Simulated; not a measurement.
**ZrO2: deformation potentials from strained cells**

What does a small strain do to the gap and valleys of ZrO2? The cell was relaxed beforehand at this level; its volume lies 1.2 % under that of the starting entry.

Method: DFT PBEsol, scalar-relativistic, plane waves, PAW; PAW set soft_1.

## (1) Starting point

The structure is tetragonal, space group P4_2/mnm (No. 136). The conventional cell has a = 4.851 Å, b = 4.851 Å, c = 3.241 Å, α = 90.00°, β = 90.00°, γ = 90.00°. Nearest to Zr lie 6 O at 2.10 Å. O has 3 Zr at 2.10 Å nearest. Farther neighbours and most contacts between anions are not listed.

## (2) Tighter thresholds

The runs that follow take small differences, which need a base closer to rest than an ordinary relaxation gives.

The input, input.yaml:

```yaml
crystal:
  lattice:
    - [4.8510324296, 0.0, 0.0]
    - [0.0, 4.8510324296, 0.0]
    - [0.0, 0.0, 3.2406407997]
  atoms:
    - { symbol: Zr, position: [0.0, 0.0, 0.0] }
    - { symbol: Zr, position: [0.5, 0.5, 0.5] }
    - { symbol: O, position: [0.6943220444, 0.3056779556, 0.0] }
    - { symbol: O, position: [0.1943220444, 0.1943220444, 0.5] }
    - { symbol: O, position: [0.8056779556, 0.8056779556, 0.5] }
    - { symbol: O, position: [0.3056779556, 0.6943220444, 0.0] }
kpoints:
  mp_grid: { grid: [4, 4, 6] }
hamiltonian:
  xc: pbesol
  pseudopotentials: { kind: paw, paw: { folder: soft_1 }, xc_functional: pbe }
scf:
  occupations: { method: fixed }
output:
  forces: true
  stress: true
  eigenvalues: true
basis:
  ecutwfc: 600.0
relax:
  adjacent_minimum: "off"
  f_tol: 0.001
  max_steps: 60
  cell: { stress_tol: 0.01 }
```

Command:

```bash
> dft run input.yaml --threads 4 --pin off --max-ram 16384MiB --backend cpu --events-out ev --progress --plain --runs-dir out
```

Numbers of over 12 decimals in the logs are rounded to 6 here.

The log of the run:

```text
Engine: dft, aarch64-unknown-linux-gnu
Pseudopotentials: kind: paw
Pseudopotential: Zr, paw, valence charge 12, recommended cutoff 420 eV (normal), soft_1/Zr.paw
Pseudopotential: O, paw, valence charge 6, recommended cutoff 420 eV (normal), soft_1/O.paw
Functional definition: PBEsol
  exchange = pbesol_x
  correlation = pbesol_c
Crystal: 6 atoms, lattice volume = 76.260 Å³
[...]
cell:  # Å, volume = 76.2648 Å³
    - [4.851428, 0, 0.0]
    - [0.0, 4.851428, 0.0]
    - [0.0, 0.0, 3.240296]
  atoms:
    - { symbol: Zr, position: [0, 0, 0.0] }
    - { symbol: Zr, position: [0.5, 0.5, 0.5] }
    - { symbol: O, position: [0.694285, 0.305715, 0.0] }
    - { symbol: O, position: [0.194285, 0.194285, 0.5] }
    - { symbol: O, position: [0.805715, 0.805715, 0.5] }
    - { symbol: O, position: [0.305715, 0.694285, 0.0] }
[key lines of the parts left out:]
SCF converged after 5 iterations
Free energy (F): -10511.166060 eV
Fermi energy:    9.000344 eV
P = ⅓ Tr σ = -0.0053 GPa (-0.053 kbar)
```

The job ended after 5.8 s (4 threads of Arm Neoverse V1, shared host; peak memory 0.52 GiB).

Little changed from the start: no atom moved by 0.005 Å and no cell edge by 0.1 %.

A gap read on the k-mesh alone can miss the band edges.

Numbers from this step:

```
free energy                         : -10511.1661 eV
pressure                            : -0.005310 GPa
energy per atom                     : -1751.8610 eV
volume per atom                     : 12.71 Å³/atom
VBM k                               : 0, 0, 0
CBM k                               : 0, -0.5, -0.5
gap on the ground-state mesh        : 3.593 eV
direct gap on the ground-state mesh : 3.611 eV
```

## (3) Effective masses

The curvature is taken from levels at small steps around each extremum, in 13 directions and at two step lengths.

The input, input.yaml:

```yaml
crystal:
  lattice:
    - [4.8514280987, 0.0, 0.0]
    - [0.0, 4.8514280987, 0.0]
    - [0.0, 0.0, 3.2402961515]
  atoms:
    - { symbol: Zr, position: [0.0, 0.0, 0.0] }
    - { symbol: Zr, position: [0.5, 0.5, 0.5] }
    - { symbol: O, position: [0.6942847181, 0.3057152819, 0.0] }
    - { symbol: O, position: [0.1942847181, 0.1942847181, 0.5] }
    - { symbol: O, position: [0.8057152819, 0.8057152819, 0.5] }
    - { symbol: O, position: [0.3057152819, 0.6942847181, 0.0] }
kpoints:
  mp_grid: { grid: [4, 4, 6] }
hamiltonian:
  xc: pbesol
  pseudopotentials: { kind: paw, paw: { folder: soft_1 }, xc_functional: pbe }
scf:
  occupations: { method: gaussian, width: 0.01 }
  n_extra_bands: 12
output:
  eigenvalues: true
  eigenstates:
    kpoints:
      - [0.0, -0.5, -0.5]
      - [0.00617703, -0.5, -0.5]
      - [0.0, -0.49382297, -0.5]
      - [0.0, -0.5, -0.495874327]
      - [0.00436782, -0.49563218, -0.5]
      - [0.00436782, -0.50436782, -0.5]
      - [0.00436782, -0.5, -0.497082709]
      - [0.00436782, -0.5, -0.502917291]
      [... 257 more points cut here ...]
basis:
  ecutwfc: 600.0
checkpoint:
  read: start.run
  write: ck
  compress: false
  write_wavefunctions: false
  write_every: 100000
```

The log of the run:

```text
Warning: checkpoint.read: basis.xc_grid differs: saved 2, current 1 (points along each axis for each point of the dense box; where the key is left out runs that use forces, runs that use the stress, dielectric runs by a finite field, finite-displacement phonons, runs of phonons.displacement_patterns under a GGA or a meta-GGA, phonons by method: dfpt, dielectric runs by the response, runs on support functions, runs on [...]
[...]
--- Band table (eV; the first three rows and the last of 24) ---
  k-point 0: bands = [... 20 lower, 8.2605, 8.4696, 8.4696, 9.0003, 12.6112, 12.7766, 13.4389, 13.7219, ... 8 higher]
  k-point 1: bands = [... 20 lower, 7.5746, 8.1786, 8.1786, 8.7990, 13.0796, 13.2463, 13.2868, 13.7747, ... 8 higher]
  k-point 2: bands = [... 20 lower, 7.4077, 8.0580, 8.0707, 8.0707, 13.2974, 13.6111, 14.1361, 14.1361, ... 8 higher]
  k-point 23: bands = [... 20 lower, 7.8989, 7.8989, 8.5300, 8.5300, 13.4144, 13.4144, 14.2091, 14.2091, ... 8 higher]
[key lines of the parts left out:]
SCF converged after 2 iterations
Free energy (F): -10511.166084 eV
Fermi energy:    10.796709 eV
```

Run time: 12 s. Hardware: 4 threads; peak memory 0.83 GiB.

Numbers from this step:

| Property | Result |
| --- | --- |
| gap | 3.593 eV |
| least direct gap at the extrema | 3.611 eV |

Principal masses from central differences at 0.008 and 0.03 1/Å; none where several bands meet, where no mass tensor could be fitted or where the gap at the point is too small for a parabola. Band extrema:

```
      band  point    k1    k2    k3  valleys in the zone  degeneracy  E - E_VBM (eV)  direct gap there (eV)  m1 (m_e)  m2 (m_e)  m3 (m_e)  DOS mass of one valley (m_e)  conductivity mass (m_e)  non-parabolicity (1/eV)
conduction      R     0  -0.5  -0.5                    2           2           3.593                  4.516         -         -         -                             -                        -                        -
conduction      Γ     0     0     0                    1           1           3.611                  3.611     0.481       1.1       1.1                         0.834                    0.769                        -
conduction      M  -0.5  -0.5     0                    1           2           3.673                  4.458         -         -         -                             -                        -                        -
   valence      Γ     0     0     0                    1           1               0                  3.611      1.85      1.85      2.21                          1.96                     1.96                        -
   valence      A  -0.5  -0.5  -0.5                    1           2         -0.4703                  4.884         -         -         -                             -                        -                        -
```

The refined gap is 3.593 eV, within a few meV of the value on the ground-state mesh.

## (4) Strained cell: uniform, +0.5 %

Uniform scaling of the cell gives the volume potentials and the stiffness against it.

The cell differs from the one that the last finished run ended in (a 4.851 → 4.876 Å, b 4.851 → 4.876 Å, c 3.240 → 3.256 Å).

The input, input.yaml:

```yaml
crystal:
  lattice:
    - [4.8756852391, 0.0, 0.0]
    - [0.0, 4.8756852391, 0.0]
    - [0.0, 0.0, 3.2564976322]
  atoms:
    - { symbol: Zr, position: [0.0, 0.0, 0.0] }
    - { symbol: Zr, position: [0.5, 0.5, 0.5] }
    - { symbol: O, position: [0.6942847181, 0.3057152819, 0.0] }
    - { symbol: O, position: [0.1942847181, 0.1942847181, 0.5] }
    - { symbol: O, position: [0.8057152819, 0.8057152819, 0.5] }
    - { symbol: O, position: [0.3057152819, 0.6942847181, 0.0] }
kpoints:
  mp_grid: { grid: [4, 4, 6] }
hamiltonian:
  xc: pbesol
  pseudopotentials: { kind: paw, paw: { folder: soft_1 }, xc_functional: pbe }
scf:
  occupations: { method: gaussian, width: 0.01 }
  n_extra_bands: 9
output:
  forces: true
  stress: true
  eigenvalues: true
  eigenstates:
    kpoints:
      - [0.0, 0.5, 0.5]
      - [0.5, 0.0, 0.5]
      - [0.0, 0.0, 0.0]
      - [0.5, 0.5, 0.0]
      - [0.0, 0.0, 0.0]
  write_potential: true
  volumetric_format: npy
basis:
  ecutwfc: 600.0
relax:
  adjacent_minimum: "off"
  f_tol: 0.002
  max_steps: 30
```

The log of the run:

```text
[...]
--- Relaxed structure (3 steps of the walk, 3 accepted, 0 SCFs on fresh bases) ---
  F+E_penalty+E_count = -10511.15473828 eV   max|allowed force component| = 1.431e-5 eV/Å
  atoms:
    - { symbol: Zr, position: [0, 0, 0.0] }
    - { symbol: Zr, position: [0.5, 0.5, 0.5] }
    - { symbol: O, position: [0.693939, 0.306061, 0.0] }
    - { symbol: O, position: [0.193939, 0.193939, 0.5] }
    - { symbol: O, position: [0.806061, 0.806061, 0.5] }
    - { symbol: O, position: [0.306061, 0.693939, 0.0] }
[key lines of the parts left out:]
SCF converged after 5 iterations
Free energy (F): -10511.154738 eV
Fermi energy:    10.570933 eV
P = ⅓ Tr σ = -3.1090 GPa (-31.090 kbar)
```

Run time: 5.3 s. Hardware: 4 threads; peak memory 0.52 GiB.

No atom moved by 0.005 Å in the relaxation.

From the run's Fermi level; bands 1 to 24 are filled. Levels at the listed points:

```
 k1   k2   k3  band 22 (eV)  band 23 (eV)  band 24 (eV)  band 25 (eV)  band 26 (eV)  band 27 (eV)
  0  0.5  0.5        -3.373        -2.681        -2.681         1.772         1.772         3.586
0.5    0  0.5        -3.373        -2.681        -2.681         1.772         1.772         3.586
  0    0    0          -2.3          -2.3        -1.772         1.796         1.958         2.599
0.5  0.5    0        -2.827        -2.562        -2.562         1.854         1.854         2.923
  0    0    0          -2.3          -2.3        -1.772         1.796         1.958         2.599
```

The pressure is -3.11 GPa.

## (5) Strained cell: uniform, -0.5 %

The opposite sign, so that central differences cancel the even orders.

The cell differs from the one that the last finished run ended in (a 4.876 → 4.827 Å, b 4.876 → 4.827 Å, c 3.256 → 3.224 Å).

input.yaml, as its differences from that of step 4:

```diff
@@ -2,5 +2,5 @@
   lattice:
-    - [4.8756852391, 0.0, 0.0]
-    - [0.0, 4.8756852391, 0.0]
-    - [0.0, 0.0, 3.2564976322]
+    - [4.8271709582, 0.0, 0.0]
+    - [0.0, 4.8271709582, 0.0]
+    - [0.0, 0.0, 3.2240946707]
   atoms:
```

The log of the run:

```text
[...]
Crystal: 6 atoms, lattice volume = 75.126 Å³
Basis set: ecut = 600 eV, 2505 PW (Γ), exchange–correlation on 80×80×54 points (8 copies of the dense FFT grid, shifted against one another)
Bands: 33, of which v1, the nominal top of the filled ones, is band 24 counted from 1 (23 counted from 0)
Symmetry: 16 space group operations
[...]
--- Relaxed structure (3 steps of the walk, 3 accepted, 0 SCFs on fresh bases) ---
  F+E_penalty+E_count = -10511.15442721 eV   max|allowed force component| = 3.599e-5 eV/Å
  atoms:
    - { symbol: Zr, position: [0, 0, 0] }
    - { symbol: Zr, position: [0.500000, 0.500000, 0.5] }
    - { symbol: O, position: [0.694606, 0.305394, 0] }
    - { symbol: O, position: [0.194606, 0.194606, 0.5] }
    - { symbol: O, position: [0.805394, 0.805394, 0.5] }
    - { symbol: O, position: [0.305394, 0.694606, 0] }
[key lines of the parts left out:]
SCF converged after 5 iterations
Free energy (F): -10511.154427 eV
Fermi energy:    11.026115 eV
P = ⅓ Tr σ = 3.3240 GPa (33.240 kbar)
```

The job ended after 5.2 s (4 threads; peak memory 0.52 GiB; 19 s of CPU time).

No atom moved by 0.005 Å in the relaxation.

From the run's Fermi level; bands 1 to 24 are filled. Levels at the listed points:

```
 k1   k2   k3  band 22 (eV)  band 23 (eV)  band 24 (eV)  band 25 (eV)  band 26 (eV)  band 27 (eV)
  0  0.5  0.5        -3.408        -2.757        -2.757         1.821         1.821         3.741
0.5    0  0.5        -3.408        -2.757        -2.757         1.821         1.821         3.741
  0    0    0        -2.353        -2.353        -1.821         1.834         2.003         2.686
0.5  0.5    0        -2.869        -2.599        -2.599           1.9           1.9         3.033
  0    0    0        -2.353        -2.353        -1.821         1.834         2.003         2.686
```

The pressure is 3.32 GPa.

## (6) Strained cell: along x, +0.5 %

A stretch along x gives the potentials and stresses for that axis.

The cell differs from the one that the last finished run ended in (a 4.827 → 4.876 Å, b 4.827 → 4.851 Å, c 3.224 → 3.240 Å).

input.yaml, as its differences from that of step 5:

```diff
@@ -2,5 +2,5 @@
   lattice:
-    - [4.8271709582, 0.0, 0.0]
-    - [0.0, 4.8271709582, 0.0]
-    - [0.0, 0.0, 3.2240946707]
+    - [4.8756852391, 0.0, 0.0]
+    - [0.0, 4.8514280987, 0.0]
+    - [0.0, 0.0, 3.2402961515]
   atoms:
```

The log of the run:

```text
[...]
Crystal: 6 atoms, lattice volume = 76.646 Å³
Basis set: ecut = 600 eV, 2601 PW (Γ), exchange–correlation on 80×80×54 points (8 copies of the dense FFT grid, shifted against one another)
Bands: 33, of which v1, the nominal top of the filled ones, is band 24 counted from 1 (23 counted from 0)
Symmetry: 8 space group operations
[...]
--- Relaxed structure (3 steps of the walk, 3 accepted, 0 SCFs on fresh bases) ---
  F+E_penalty+E_count = -10511.16454435 eV   max|allowed force component| = 6.800e-5 eV/Å
  atoms:
    - { symbol: Zr, position: [0, 0.0, 0] }
    - { symbol: Zr, position: [0.500000, 0.500000, 0.5] }
    - { symbol: O, position: [0.693733, 0.305226, 0] }
    - { symbol: O, position: [0.193733, 0.194774, 0.5] }
    - { symbol: O, position: [0.806267, 0.805226, 0.5] }
    - { symbol: O, position: [0.306267, 0.694774, 0] }
[key lines of the parts left out:]
SCF converged after 5 iterations
Free energy (F): -10511.164544 eV
Fermi energy:    10.711977 eV
P = ⅓ Tr σ = -0.9686 GPa (-9.686 kbar)
```

Wall time 7.7 s (4 threads); peak memory 0.55 GiB; 29 s of CPU time.

Hardly anything moved in the relaxation; the energy changed by under 0.2 meV an atom.

From the run's Fermi level; bands 1 to 24 are filled. Levels at the listed points:

```
 k1   k2   k3  band 22 (eV)  band 23 (eV)  band 24 (eV)  band 25 (eV)  band 26 (eV)  band 27 (eV)
  0  0.5  0.5        -3.377        -2.688        -2.688         1.804         1.804         3.674
0.5    0  0.5        -3.375        -2.714        -2.714         1.783         1.783         3.664
  0    0    0        -2.324        -2.311        -1.783         1.816          1.97         2.637
0.5  0.5    0        -2.829        -2.577        -2.577         1.868         1.868         2.974
  0    0    0        -2.324        -2.311        -1.783         1.816          1.97         2.637
```

## (7) Strained cell: along x, -0.5 %

The opposite sign, so that central differences cancel the even orders.

The cell differs from the one that the last finished run ended in (a 4.876 → 4.827 Å).

input.yaml, as its differences from that of step 6:

```diff
@@ -2,3 +2,3 @@
   lattice:
-    - [4.8756852391, 0.0, 0.0]
+    - [4.8271709582, 0.0, 0.0]
     - [0.0, 4.8514280987, 0.0]
```

The log of the run:

```text
[...]
Crystal: 6 atoms, lattice volume = 75.883 Å³
Basis set: ecut = 600 eV, 2553 PW (Γ), exchange–correlation on 80×80×54 points (8 copies of the dense FFT grid, shifted against one another)
Bands: 33, of which v1, the nominal top of the filled ones, is band 24 counted from 1 (23 counted from 0)
Symmetry: 8 space group operations
[...]
--- Relaxed structure (3 steps of the walk, 3 accepted, 0 SCFs on fresh bases) ---
  F+E_penalty+E_count = -10511.16456228 eV   max|allowed force component| = 1.530e-4 eV/Å
  atoms:
    - { symbol: Zr, position: [0, 0, 0.0] }
    - { symbol: Zr, position: [0.500000, 0.5, 0.5] }
    - { symbol: O, position: [0.694933, 0.306317, 0] }
    - { symbol: O, position: [0.194933, 0.193683, 0.5] }
    - { symbol: O, position: [0.805067, 0.806317, 0.5] }
    - { symbol: O, position: [0.305067, 0.693683, 0] }
[key lines of the parts left out:]
SCF converged after 5 iterations
Free energy (F): -10511.164562 eV
Fermi energy:    10.870935 eV
P = ⅓ Tr σ = 0.9817 GPa (9.817 kbar)
```

Elapsed: 7.5 s, on 4 threads; peak memory 0.55 GiB.

No atom moved by 0.005 Å in the relaxation.

From the run's Fermi level; bands 1 to 24 are filled. Levels at the listed points:

```
 k1   k2   k3  band 22 (eV)  band 23 (eV)  band 24 (eV)  band 25 (eV)  band 26 (eV)  band 27 (eV)
  0  0.5  0.5        -3.395         -2.74         -2.74         1.799         1.799         3.663
0.5    0  0.5        -3.396        -2.713        -2.713         1.822         1.822         3.672
  0    0    0        -2.331        -2.319        -1.799         1.824         2.001         2.659
0.5  0.5    0        -2.855        -2.575        -2.575         1.897         1.897         2.992
  0    0    0        -2.331        -2.319        -1.799         1.824         2.001         2.659
```

## (8) Strained cell: along z, +0.5 %

A stretch along z gives the potentials and stresses for that axis.

The cell differs from the one that the last finished run ended in (a 4.827 → 4.851 Å, c 3.240 → 3.256 Å).

input.yaml, as its differences from that of step 7:

```diff
@@ -2,5 +2,5 @@
   lattice:
-    - [4.8271709582, 0.0, 0.0]
+    - [4.8514280987, 0.0, 0.0]
     - [0.0, 4.8514280987, 0.0]
-    - [0.0, 0.0, 3.2402961515]
+    - [0.0, 0.0, 3.2564976322]
   atoms:
```

The log of the run:

```text
[...]
Crystal: 6 atoms, lattice volume = 76.646 Å³
Basis set: ecut = 600 eV, 2601 PW (Γ), exchange–correlation on 80×80×54 points (8 copies of the dense FFT grid, shifted against one another)
Bands: 33, of which v1, the nominal top of the filled ones, is band 24 counted from 1 (23 counted from 0)
Symmetry: 16 space group operations
[...]
--- Relaxed structure (3 steps of the walk, 3 accepted, 0 SCFs on fresh bases) ---
  F+E_penalty+E_count = -10511.16334375 eV   max|allowed force component| = 1.792e-5 eV/Å
  atoms:
    - { symbol: Zr, position: [0, 0, 0.0] }
    - { symbol: Zr, position: [0.5, 0.5, 0.5] }
    - { symbol: O, position: [0.694015, 0.305985, 0.0] }
    - { symbol: O, position: [0.194015, 0.194015, 0.5] }
    - { symbol: O, position: [0.805985, 0.805985, 0.5] }
    - { symbol: O, position: [0.305985, 0.694015, 0.0] }
[key lines of the parts left out:]
SCF converged after 5 iterations
Free energy (F): -10511.163344 eV
Fermi energy:    10.728815 eV
P = ⅓ Tr σ = -1.2527 GPa (-12.527 kbar)
```

The job ended after 5.2 s (4 threads; peak memory 0.52 GiB; 19 s of CPU time).

From the run's Fermi level; bands 1 to 24 are filled. Levels at the listed points:

```
 k1   k2   k3  band 22 (eV)  band 23 (eV)  band 24 (eV)  band 25 (eV)  band 26 (eV)  band 27 (eV)
  0  0.5  0.5        -3.393        -2.707        -2.707         1.789         1.789         3.584
0.5    0  0.5        -3.393        -2.707        -2.707         1.789         1.789         3.584
  0    0    0        -2.309        -2.309        -1.788         1.802         1.986          2.62
0.5  0.5    0        -2.853        -2.561        -2.561         1.881         1.881         2.939
  0    0    0        -2.309        -2.309        -1.788         1.802         1.986          2.62
```

(Continued in part 2 of 2.)

[Launcher and loader lines and one remark on files are left out of these logs.]

[Logs are printed without paths, hosts, clocks, repeated set-up lines and the standing remarks that a program may print on its own settings, such as how far it seeks lower states.]

[Hosts, paths, dates, database ids (printed as entryN), source tags and the programs' standing remarks are cut or masked in the printed files.]
